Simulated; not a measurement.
# A convergence test on AgBr (Bromargyrite): k mesh of the density

Wanted: the cheapest k mesh of the density that holds the PBE gap of AgBr (Bromargyrite).

Calculated with an electronic-structure code; DFT, PBE, plane waves, PAW; PAW set soft_1.

Report form: the programs' logs are mostly left out.

### 1. Starting point

Symmetry: Fm-3m, No. 225, cubic system. The conventional cell has a = 5.774 Å, b = 5.774 Å, c = 5.774 Å, α = 90.00°, β = 90.00°, γ = 90.00°. Ag has 6 Br at 2.89 Å nearest. Nearest to Br lie 6 Ag at 2.89 Å. Farther neighbours and most contacts between anions are not listed.

The cell and positions come from the Crystallography Open Database and are kept as given unless a step says otherwise.

### 2. k mesh of the density: 2×2×2

File input.yaml:

```yaml
crystal:
  lattice:
    - [0.0, 2.88725, 2.88725]
    - [2.88725, 0.0, 2.88725]
    - [2.88725, 2.88725, 0.0]
  atoms:
    - { symbol: Ag, position: [0.0, 0.0, 0.0] }
    - { symbol: Br, position: [0.5, 0.5, 0.5] }
kpoints:
  mp_grid: { grid: [2, 2, 2] }
  band_path:
    path:
      - [0.0, 0.0, 0.0]
      - [0.5, 0.0, 0.5]
      - [0.625, 0.25, 0.625]
      - [0.375, 0.375, 0.75]
      - [0.5, 0.5, 0.5]
      - [0.5, 0.25, 0.75]
    npoints: 1
hamiltonian:
  xc: pbe
  pseudopotentials: { kind: paw, paw: { folder: soft_1 } }
scf:
  occupations: { method: fixed }
  n_extra_bands: 4
output:
  eigenvalues: true
```

Command:

```sh
$ dft run input.yaml --threads 3 --pin off --max-ram 92160MiB --backend cuda --events-out ev --progress --plain --runs-dir out --devices 1 --max-vram 13GiB
```

It took 5.8 s on 1 × NVIDIA H100 80GB HBM3 (shared by 6 runs) with 3 threads of AMD EPYC 7R13 (Zen 3), shared host; peak memory 0.88 GiB; 4.3 s of CPU time.

Numbers from this step:

```yaml
gap: 0.5678 eV
valence_top_at: L
conduction_bottom_at: Γ
least_direct_gap: 2.314 eV
```

The gap is indirect, with the least direct gap 1.75 eV higher.

### 3. k mesh of the density: 4×4×4

input.yaml, as its differences from that of step 2:

```diff
@@ -9,3 +9,3 @@
 kpoints:
-  mp_grid: { grid: [2, 2, 2] }
+  mp_grid: { grid: [4, 4, 4] }
   band_path:
```

Elapsed: 7.6 s, on 1 × NVIDIA H100 80GB HBM3 (shared by 6 runs) with 3 threads; peak memory 0.86 GiB; 7.3 s of CPU time.

Numbers from this step:

- gap: 0.6701 eV
- valence top at: L
- conduction bottom at: Γ
- least direct gap: 2.534 eV

The gap is 0.670 eV, +0.102 eV from the run before at this level.

### 4. k mesh of the density: 8×8×8 (the default)

input.yaml, the sections that differ from step 3:

```yaml
kpoints:
  mp_grid: { grid: [8, 8, 8] }
  band_path:
    path:
      - [[0.0, 0.0, 0.0], [0.5, 0.0, 0.5], [0.625, 0.25, 0.625]]
      - [[0.375, 0.375, 0.75], [0.0, 0.0, 0.0], [0.5, 0.5, 0.5], [0.5, 0.25, 0.75], [0.5, 0.0, 0.5]]
    npoints: 10
scf:
  occupations: { method: fermi_dirac, width: 0.02 }
  n_extra_bands: 4
output:
  eigenvalues: true
  write_density: true
  write_potential: true
  elf: true
  volumetric_format: npy
# crystal, hamiltonian: as in step 3
```

Run time: 4.2 s. Hardware: 1 × NVIDIA H100 80GB HBM3 (shared by 6 runs) with 3 threads; peak memory 0.9 GiB; 4.1 s of CPU time.

Numbers from this step:

```
gap                  : 0.6758 eV
valence top at       : L
conduction bottom at : Γ
least direct gap     : 2.546 eV
```

The gap is 0.676 eV, +0.006 eV from the run before at this level.

### 5. k mesh of the density: 10×10×10

input.yaml, the sections that differ from step 4:

```yaml
kpoints:
  mp_grid: { grid: [10, 10, 10] }
  band_path:
    path:
      - [0.0, 0.0, 0.0]
      - [0.5, 0.0, 0.5]
      - [0.625, 0.25, 0.625]
      - [0.375, 0.375, 0.75]
      - [0.5, 0.5, 0.5]
      - [0.5, 0.25, 0.75]
    npoints: 1
scf:
  occupations: { method: fixed }
  n_extra_bands: 4
output:
  eigenvalues: true
# crystal, hamiltonian: as in step 4
```

Wall time 6.7 s (1 × NVIDIA H100 80GB HBM3 (shared by 6 runs) with 3 threads); peak memory 0.88 GiB; 8.4 s of CPU time.

This step gave:

```yaml
gap: 0.6758 eV
valence_top_at: L
conduction_bottom_at: Γ
least_direct_gap: 2.546 eV
```

The gap is 0.676 eV, as in the run before at this level.

### 6. The series

Differences are against the last row; a negative gap means that bands overlap, and a run with a band path holds that path's time. Times are wall times on 1 × NVIDIA H100 80GB HBM3 (shared by 6 runs) with 3 threads of AMD EPYC 7R13 (Zen 3), shared host, good to a factor of about two.

```
k mesh of the density  gap (eV)  direct gap (eV)  gap error (eV)  energy error (meV/atom)  irreducible k   time
                2×2×2     0.568            2.314          −0.108                   +473.9              3  5.8 s
                4×4×4     0.670            2.534          −0.006                    +11.6              8  7.6 s
                8×8×8     0.676            2.546          +0.000                     +0.0             29  4.2 s
             10×10×10     0.676            2.546          +0.000                     +0.0             47  6.7 s
```

### 7. Outcome

```
2×2×2    : 0.568 eV
4×4×4    : 0.670 eV
8×8×8    : 0.676 eV
10×10×10 : 0.676 eV
```

**Reading.** The gap holds to 0.02 eV from 4×4×4 on. At 2×2×2 the gap is off by −0.108 eV and the energy by +474 meV/atom. The gap is read over the mesh and added points near the edges, so meshes differ mainly through the density and, for a hybrid, the exchange operator.

[Paths, hosts, dates, memory and timing lines, banners, echoed tables and standing remarks are left out of the program output.]

[Logs are printed without paths, hosts, clocks, repeated set-up lines and the standing remarks that a program may print on its own settings, such as how far it seeks lower states.]

[Runs of the session that timed out or met a known fault of the program may be left out.]

[Cells called generated may have been cut or substituted from an entry of the Crystallography Open Database or the Materials Project.]

[Hosts, paths, dates, database ids (printed as entryN), source tags and the programs' standing remarks are cut or masked in the printed files.]
